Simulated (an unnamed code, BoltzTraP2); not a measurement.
# Strain and the band edges of RbO

Aim: how do the band edges of RbO move and split under small strains? The cell was relaxed beforehand at this level; its volume lies 9.3 % under that of the starting entry.

Program: the unnamed code. Level of theory: DFT LDA, scalar-relativistic, plane waves, PAW. Results are calculated unless marked as measured.

The database entry behind the starting cell has ideal inner coordinates that were not refined, so it need not match the best structure at ambient conditions.

## 1. The starting structure

Symmetry: Immm, No. 71, orthorhombic system. Conventional cell: a = 4.064 Å, b = 5.805 Å, c = 6.835 Å, α = 90.00°, β = 90.00°, γ = 90.00°. Rb has 6 O at 2.74 to 2.78 Å nearest. Nearest to O lie 1 O at 1.47 Å and 6 Rb at 2.74 to 2.78 Å. Farther neighbours and most contacts between anions are not listed.

## 2. Tight relaxation

The runs that follow take small differences, which need a base closer to rest than an ordinary relaxation gives.

input.yaml

```yaml
crystal:
  lattice:
    - [-2.0320747967, 2.9026335432, 3.4173953052]
    - [2.0320747967, -2.9026335432, 3.4173953052]
    - [2.0320747967, 2.9026335432, -3.4173953052]
  atoms:
    - { symbol: Rb, position: [0.7459342936, 0.7459342936, 0.0] }
    - { symbol: Rb, position: [0.2540657064, 0.2540657064, 0.0] }
    - { symbol: O, position: [0.6266477883, 0.0, 0.6266477883] }
    - { symbol: O, position: [0.3733522117, 0.0, 0.3733522117] }
kpoints:
  mp_grid: { grid: [8, 8, 8] }
hamiltonian:
  xc: lda
scf:
  occupations: { method: fixed }
output:
  forces: true
  stress: true
  eigenvalues: true
relax:
  adjacent_minimum: "off"
  f_tol: 0.001
  max_steps: 60
  cell: { stress_tol: 0.01 }
```

Started as:

```
dft run input.yaml --threads 2 --pin off --max-ram 5120MiB --backend cpu --events-out ev --progress --plain --runs-dir out
```

Numbers of over 12 decimals in the logs are rounded to 6 here.

Output:

```text
Engine: dft, aarch64-unknown-linux-gnu
Pseudopotentials: kind: paw
Pseudopotential: Rb, paw, valence charge 9, recommended cutoff 420 eV (normal), Rb.paw
Pseudopotential: O, paw, valence charge 6, recommended cutoff 420 eV (normal), O.paw
Functional definition: SPW92
  exchange = slater_x
  correlation = pw_c
Crystal: 4 atoms, lattice volume = 80.628 Å³
Basis set: ecut = 420 eV, 1585 PW (Γ)
[...]
cell:  # Å, volume = 80.6256 Å³
    - [-2.030931, 2.905424, 3.415923]
    - [2.030931, -2.905424, 3.415923]
    - [2.030931, 2.905424, -3.415923]
  atoms:
    - { symbol: Rb, position: [0.746063, 0.746063, 0] }
    - { symbol: Rb, position: [0.253937, 0.253937, 0] }
    - { symbol: O, position: [0.626532, 0, 0.626532] }
    - { symbol: O, position: [0.373468, 0, 0.373468] }
[key lines of the parts left out:]
SCF converged after 7 iterations
Free energy (F): -7451.355852 eV
Fermi energy:    6.457637 eV
P = ⅓ Tr σ = 0.0007 GPa (0.007 kbar)
```

Elapsed: 42 s, on 2 threads of Arm Neoverse V2, shared host; peak memory 0.41 GiB.

Little changed from the start: no atom moved by 0.005 Å and no cell edge by 0.1 %.

Numbers from this step:

```
free energy                         : -7451.3559 eV
pressure                            : 7.46e-4 GPa
energy per atom                     : -1862.8390 eV
volume per atom                     : 20.16 Å³
VBM k                               : 0, 0, 0
CBM k                               : 0.125, -0.125, 0.125
gap on the ground-state mesh        : 1.761 eV
direct gap on the ground-state mesh : 1.896 eV
```

## 3. Curvature at the band edges

Central differences along 13 directions give the curvature at each extremum. Two step lengths are used, which the caption names.

input.yaml

```yaml
crystal:
  lattice:
    - [-2.0309312972, 2.9054242089, 3.4159227646]
    - [2.0309312972, -2.9054242089, 3.4159227646]
    - [2.0309312972, 2.9054242089, -3.4159227646]
  atoms:
    - { symbol: Rb, position: [0.746062808, 0.746062808, 0.0] }
    - { symbol: Rb, position: [0.253937192, 0.253937192, 0.0] }
    - { symbol: O, position: [0.6265324784, 0.0, 0.6265324784] }
    - { symbol: O, position: [0.3734675216, 0.0, 0.3734675216] }
kpoints:
  mp_grid: { grid: [8, 8, 8] }
hamiltonian:
  xc: lda
scf:
  occupations: { method: gaussian, width: 0.01 }
  n_extra_bands: 10
output:
  eigenvalues: true
  eigenstates:
    kpoints:
      - [0.122677508, -0.122677508, 0.122677508]
      - [0.120091646, -0.120091646, 0.12526337]
      - [0.126376809, -0.126376809, 0.126376809]
      - [0.127026796, -0.11832822, 0.11832822]
      - [0.123464828, -0.123464828, 0.127121789]
      - [0.118233226, -0.118233226, 0.121890187]
      - [0.123924438, -0.117773616, 0.121430577]
      - [0.117773616, -0.123924438, 0.127581399]
      [... 204 more points cut here ...]
checkpoint:
  read: start.run
  write: ck
  compress: false
  write_wavefunctions: false
  write_every: 100000
```

Output:

```text
[...]
Crystal: 4 atoms, lattice volume = 80.626 Å³
Basis set: ecut = 420 eV, 1585 PW (Γ)
Bands: 25, of which v1, the nominal top of the filled ones, is band 15 counted from 1 (14 counted from 0)
Symmetry: 8 space group operations
[...]
k-points: 95 of 512
[...]
--- Band table (eV; the first three rows and the last of 95) ---
  k-point 0: bands = [... 11 lower, 2.2411, 2.2691, 5.7121, 6.4576, 8.3534, 9.5614, 10.6209, 12.0523, ... 6 higher]
  k-point 1: bands = [... 11 lower, 2.2648, 2.3591, 5.7051, 6.3684, 8.5367, 9.9187, 10.8741, 12.2488, ... 6 higher]
  k-point 2: bands = [... 11 lower, 2.3276, 2.5459, 5.6890, 6.1195, 9.0007, 10.4832, 11.5669, 11.9084, ... 6 higher]
  k-point 94: bands = [... 11 lower, 1.9606, 2.6584, 5.9184, 6.0925, 8.9824, 10.5020, 11.1061, 11.5023, ... 6 higher]
[key lines of the parts left out:]
SCF converged after 3 iterations
Free energy (F): -7451.355852 eV
Fermi energy:    7.338256 eV
```

The job ended after 10 s (2 threads; peak memory 0.43 GiB).

Numbers from this step:

```
gap                             : 1.761 eV
least direct gap at the extrema : 1.896 eV
```

Principal masses from central differences at 0.008 and 0.03 1/Å; none where several bands meet, where no mass tensor could be fitted or where the gap at the point is too small for a parabola. Band extrema:

```
      band       point      k1       k2      k3  valleys in the zone  degeneracy  E - E_VBM (eV)  direct gap there (eV)  m1 (m_e)  m2 (m_e)  m3 (m_e)  DOS mass of one valley (m_e)  conductivity mass (m_e)  non-parabolicity (1/eV)
conduction  Γ-Y_0 0.28  0.1227  -0.1227  0.1227                    2           1           1.761                  1.914     0.549     0.555     0.886                         0.646                    0.631                        -
conduction           X    -0.5     -0.5    -0.5                    1           1           2.525                   2.89      0.81      0.99      2.58                          1.27                     1.14                        -
   valence           Γ       0        0       0                    1           1               0                  1.896      1.57      1.97      3.03                          2.11                     2.04                        -
   valence           X    -0.5     -0.5    -0.5                    1           1         -0.3651                   2.89       3.7      3.88      12.4                          5.62                     4.93                        -
```

The refined gap is 1.761 eV, within a few meV of the value on the ground-state mesh.

## 4. Strained cell: uniform, +0.5 %

Uniform scaling of the cell gives the volume potentials and the stiffness against it.

The cell differs from the one that the last finished run ended in (a 4.923 → 4.947 Å, b 4.923 → 4.947 Å, c 4.923 → 4.947 Å).

input.yaml

```yaml
crystal:
  lattice:
    - [-2.0410859537, 2.9199513299, 3.4330023784]
    - [2.0410859537, -2.9199513299, 3.4330023784]
    - [2.0410859537, 2.9199513299, -3.4330023784]
  atoms:
    - { symbol: Rb, position: [0.746062808, 0.746062808, 0.0] }
    - { symbol: Rb, position: [0.253937192, 0.253937192, 0.0] }
    - { symbol: O, position: [0.6265324784, 0.0, 0.6265324784] }
    - { symbol: O, position: [0.3734675216, 0.0, 0.3734675216] }
kpoints:
  mp_grid: { grid: [6, 6, 6] }
hamiltonian:
  xc: lda
scf:
  occupations: { method: gaussian, width: 0.01 }
  n_extra_bands: 7
output:
  forces: true
  stress: true
  eigenvalues: true
  eigenstates:
    kpoints: [[-0.122677508, 0.122677508, -0.122677508], [0.0, 0.0, 0.0]]
  write_potential: true
  volumetric_format: npy
relax:
  adjacent_minimum: "off"
  f_tol: 0.002
  max_steps: 30
```

Output:

```text
[...]
--- Relaxed structure (4 steps of the walk, 3 accepted, 0 SCFs on fresh bases) ---
  F+E_penalty+E_count = -7451.35383152 eV   max|allowed force component| = 6.746e-4 eV/Å
  atoms:
    - { symbol: Rb, position: [0.745169, 0.745169, 0] }
    - { symbol: Rb, position: [0.254831, 0.254831, 0] }
    - { symbol: O, position: [0.626055, 0, 0.626055] }
    - { symbol: O, position: [0.373945, 0, 0.373945] }
[key lines of the parts left out:]
SCF converged after 5 iterations
Free energy (F): -7451.353832 eV
Fermi energy:    7.198312 eV
P = ⅓ Tr σ = -0.5425 GPa (-5.425 kbar)
```

Wall time 8.1 s (2 threads); peak memory 0.36 GiB; 16 s of CPU time.

The steps of the relaxation:

```
step  energy less that of the first step (eV)  largest force component (eV/Å)
   1                                   0.0000                          0.1291
   2                                   0.0005                          0.0653
   3                                  -0.0005                          0.0258
   4                                  -0.0006                          0.0007
```

Relaxation step 2 was tried and not accepted.

The run keeps the 8 symmetry operations that it works with, so distortions that break them were not tested.

Final coordinates:

```cif
data_structure
_symmetry_space_group_name_H-M 'P 1'
_symmetry_Int_Tables_number 1
_cell_length_a 4.9475
_cell_length_b 4.9475
_cell_length_c 4.9475
_cell_angle_alpha 131.270
_cell_angle_beta 107.659
_cell_angle_gamma 92.123
_cell_volume 81.84
loop_
_atom_site_label
_atom_site_type_symbol
_atom_site_fract_x
_atom_site_fract_y
_atom_site_fract_z
_atom_site_occupancy
Rb1 Rb 0.74517 0.74517 0.00000 1
Rb2 Rb 0.25483 0.25483 0.00000 1
O3 O 0.62605 0.00000 0.62605 1
O4 O 0.37395 0.00000 0.37395 1
```

From the run's Fermi level; bands 1 to 15 are filled. Levels at the listed points:

```
     k1      k2       k3  band 13 (eV)  band 14 (eV)  band 15 (eV)  band 16 (eV)  band 17 (eV)  band 18 (eV)
-0.1227  0.1227  -0.1227        -5.009        -1.526        -1.032        0.8462         2.883         3.689
      0       0        0        -5.044          -1.6       -0.8854        0.9727         2.215         3.281
```

The pressure is -0.54 GPa.

First to last step the energy falls by 0.001 eV; the largest move, 0.006 Å, is that of Rb2 and 1 other atom alike.

## 5. Strained cell: uniform, -0.5 %

The same strain reversed: the difference of the two runs gives the linear term.

The cell differs from the one that the last finished run ended in (a 4.947 → 4.898 Å, b 4.947 → 4.898 Å, c 4.947 → 4.898 Å).

Changes to input.yaml since step 4:

```diff
@@ -2,5 +2,5 @@
   lattice:
-    - [-2.0410859537, 2.9199513299, 3.4330023784]
-    - [2.0410859537, -2.9199513299, 3.4330023784]
-    - [2.0410859537, 2.9199513299, -3.4330023784]
+    - [-2.0207766408, 2.8908970879, 3.3988431508]
+    - [2.0207766408, -2.8908970879, 3.3988431508]
+    - [2.0207766408, 2.8908970879, -3.3988431508]
   atoms:
```

Output:

```text
[...]
Crystal: 4 atoms, lattice volume = 79.422 Å³
Basis set: ecut = 420 eV, 1561 PW (Γ)
Bands: 22, of which v1, the nominal top of the filled ones, is band 15 counted from 1 (14 counted from 0)
Symmetry: 8 space group operations
[...]
k-points: 46 of 216
[...]
--- Relaxed structure (4 steps of the walk, 3 accepted, 0 SCFs on fresh bases) ---
  F+E_penalty+E_count = -7451.35365846 eV   max|allowed force component| = 3.282e-4 eV/Å
  atoms:
    - { symbol: Rb, position: [0.746901, 0.746901, 0] }
    - { symbol: Rb, position: [0.253099, 0.253099, 0] }
    - { symbol: O, position: [0.627008, 0, 0.627008] }
    - { symbol: O, position: [0.372992, 0, 0.372992] }
[key lines of the parts left out:]
SCF converged after 5 iterations
Free energy (F): -7451.353658 eV
Fermi energy:    7.522610 eV
P = ⅓ Tr σ = 0.5938 GPa (5.938 kbar)
```

Wall time 8 s (2 threads); peak memory 0.36 GiB; 16 s of CPU time.

Relaxation path:

```
step  energy less that of the first step (eV)  largest force component (eV/Å)
   1                                   0.0000                          0.1347
   2                                   0.0003                          0.0627
   3                                  -0.0005                          0.0216
   4                                  -0.0006                          0.0003
```

Relaxation step 2 was tried and not accepted.

Forces are held to the 8 operations that the run works with; a distortion that breaks them can't arise in this run.

Final coordinates:

```
Rb O
1.0
    -2.02078    2.89090    3.39884
     2.02078   -2.89090    3.39884
     2.02078    2.89090   -3.39884
Rb O
2 2
Cartesian
  0.0000 0.0000 5.0772
  0.0000 0.0000 1.7205
  0.0000 3.6252 0.0000
  0.0000 2.1566 0.0000
```

From the run's Fermi level; bands 1 to 15 are filled. Levels at the listed points:

```
     k1      k2       k3  band 13 (eV)  band 14 (eV)  band 15 (eV)  band 16 (eV)  band 17 (eV)  band 18 (eV)
-0.1227  0.1227  -0.1227        -5.095        -1.614        -1.076        0.8743         2.885          3.68
      0       0        0        -5.136        -1.694       -0.9157         1.017         2.191         3.243
```

The pressure is 0.59 GPa.

## 6. Strained cell: along x, +0.5 %

A stretch along x gives the potentials and stresses for that axis.

Changes to input.yaml since step 5:

```diff
@@ -2,5 +2,5 @@
   lattice:
-    - [-2.0207766408, 2.8908970879, 3.3988431508]
-    - [2.0207766408, -2.8908970879, 3.3988431508]
-    - [2.0207766408, 2.8908970879, -3.3988431508]
+    - [-2.0410859537, 2.9054242089, 3.4159227646]
+    - [2.0410859537, -2.9054242089, 3.4159227646]
+    - [2.0410859537, 2.9054242089, -3.4159227646]
   atoms:
```

Output:

```text
[...]
Crystal: 4 atoms, lattice volume = 81.029 Å³
Basis set: ecut = 420 eV, 1585 PW (Γ)
Bands: 22, of which v1, the nominal top of the filled ones, is band 15 counted from 1 (14 counted from 0)
Symmetry: 8 space group operations
[...]
k-points: 46 of 216
[...]
--- Relaxed structure (5 steps of the walk, 3 accepted, 0 SCFs on fresh bases) ---
  F+E_penalty+E_count = -7451.35555488 eV   max|allowed force component| = 3.541e-5 eV/Å
  atoms:
    - { symbol: Rb, position: [0.745453, 0.745453, 0.0] }
    - { symbol: Rb, position: [0.254547, 0.254547, 0.0] }
    - { symbol: O, position: [0.626554, 0.0, 0.626554] }
    - { symbol: O, position: [0.373446, 0.0, 0.373446] }
[key lines of the parts left out:]
SCF converged after 4 iterations
Free energy (F): -7451.355555 eV
Fermi energy:    7.306941 eV
P = ⅓ Tr σ = -0.1601 GPa (-1.601 kbar)
```

Run time: 9.8 s. Hardware: 2 threads; peak memory 0.36 GiB.

No atom moved by 0.005 Å in the relaxation.

From the run's Fermi level; bands 1 to 15 are filled. Levels at the listed points:

```
     k1      k2       k3  band 13 (eV)  band 14 (eV)  band 15 (eV)  band 16 (eV)  band 17 (eV)  band 18 (eV)
-0.1227  0.1227  -0.1227        -5.043        -1.565        -1.046        0.8541         2.884         3.692
      0       0        0        -5.081        -1.642       -0.8947        0.9845          2.21         3.271
```

## 7. Strained cell: along x, -0.5 %

The opposite sign, so that central differences cancel the even orders.

The cell differs from the one that the last finished run ended in (α 131.1 → 131.5°; other edges change by under 0.2 %).

Changes to input.yaml since step 6:

```diff
@@ -2,5 +2,5 @@
   lattice:
-    - [-2.0410859537, 2.9054242089, 3.4159227646]
-    - [2.0410859537, -2.9054242089, 3.4159227646]
-    - [2.0410859537, 2.9054242089, -3.4159227646]
+    - [-2.0207766408, 2.9054242089, 3.4159227646]
+    - [2.0207766408, -2.9054242089, 3.4159227646]
+    - [2.0207766408, 2.9054242089, -3.4159227646]
   atoms:
```

Output:

```text
[...]
Crystal: 4 atoms, lattice volume = 80.222 Å³
Basis set: ecut = 420 eV, 1585 PW (Γ)
Bands: 22, of which v1, the nominal top of the filled ones, is band 15 counted from 1 (14 counted from 0)
Symmetry: 8 space group operations
[...]
k-points: 46 of 216
[...]
--- Relaxed structure (5 steps of the walk, 3 accepted, 0 SCFs on fresh bases) ---
  F+E_penalty+E_count = -7451.35558850 eV   max|allowed force component| = 6.103e-5 eV/Å
  atoms:
    - { symbol: Rb, position: [0.746685, 0.746685, 0] }
    - { symbol: Rb, position: [0.253315, 0.253315, 0] }
    - { symbol: O, position: [0.626511, 0, 0.626511] }
    - { symbol: O, position: [0.373489, 0, 0.373489] }
[key lines of the parts left out:]
SCF converged after 4 iterations
Free energy (F): -7451.355588 eV
Fermi energy:    7.410332 eV
P = ⅓ Tr σ = 0.1656 GPa (1.656 kbar)
```

It took 9.8 s on 2 threads; peak memory 0.36 GiB; 19 s of CPU time.

No atom moved by 0.005 Å in the relaxation.

From the run's Fermi level; bands 1 to 15 are filled. Levels at the listed points:

```
     k1      k2       k3  band 13 (eV)  band 14 (eV)  band 15 (eV)  band 16 (eV)  band 17 (eV)  band 18 (eV)
-0.1227  0.1227  -0.1227        -5.059        -1.573        -1.062        0.8669         2.887         3.676
      0       0        0        -5.097         -1.65       -0.9067         1.006         2.196         3.254
```

## 8. Strained cell: along y, +0.5 %

A stretch along y gives the potentials and stresses for that axis.

The cell differs from the one that the last finished run ended in (a 4.919 → 4.931 Å, b 4.919 → 4.931 Å, c 4.919 → 4.931 Å, β 107.6 → 107.4°, γ 92.0 → 92.3°).

Changes to input.yaml since step 7:

```diff
@@ -2,5 +2,5 @@
   lattice:
-    - [-2.0207766408, 2.9054242089, 3.4159227646]
-    - [2.0207766408, -2.9054242089, 3.4159227646]
-    - [2.0207766408, 2.9054242089, -3.4159227646]
+    - [-2.0309312972, 2.9199513299, 3.4159227646]
+    - [2.0309312972, -2.9199513299, 3.4159227646]
+    - [2.0309312972, 2.9199513299, -3.4159227646]
   atoms:
```

Output:

```text
[...]
Crystal: 4 atoms, lattice volume = 81.029 Å³
Basis set: ecut = 420 eV, 1593 PW (Γ)
Bands: 22, of which v1, the nominal top of the filled ones, is band 15 counted from 1 (14 counted from 0)
Symmetry: 8 space group operations
[...]
k-points: 46 of 216
[...]
--- Relaxed structure (4 steps of the walk, 4 accepted, 0 SCFs on fresh bases) ---
  F+E_penalty+E_count = -7451.35551040 eV   max|allowed force component| = 2.895e-4 eV/Å
  atoms:
    - { symbol: Rb, position: [0.746317, 0.746317, 0] }
    - { symbol: Rb, position: [0.253683, 0.253683, 0] }
    - { symbol: O, position: [0.625977, 0, 0.625977] }
    - { symbol: O, position: [0.374023, 0, 0.374023] }
[key lines of the parts left out:]
SCF converged after 4 iterations
Free energy (F): -7451.355510 eV
Fermi energy:    7.301375 eV
P = ⅓ Tr σ = -0.2024 GPa (-2.024 kbar)
```

The job ended after 8.3 s (2 threads; peak memory 0.36 GiB).

From the run's Fermi level; bands 1 to 15 are filled. Levels at the listed points:

```
     k1      k2       k3  band 13 (eV)  band 14 (eV)  band 15 (eV)  band 16 (eV)  band 17 (eV)  band 18 (eV)
-0.1227  0.1227  -0.1227        -5.032         -1.55        -1.047        0.8557         2.889         3.667
      0       0        0        -5.069        -1.626        -0.896        0.9906         2.192         3.272
```

(Continued in part 2 of 2.)

[Launcher and loader lines and one remark on files are left out of these logs.]

[Logs are printed without paths, hosts, clocks, repeated set-up lines and the standing remarks that a program may print on its own settings, such as how far it seeks lower states.]

[Hosts, paths, dates, database ids (printed as entryN), source tags and the programs' standing remarks are cut or masked in the printed files.]
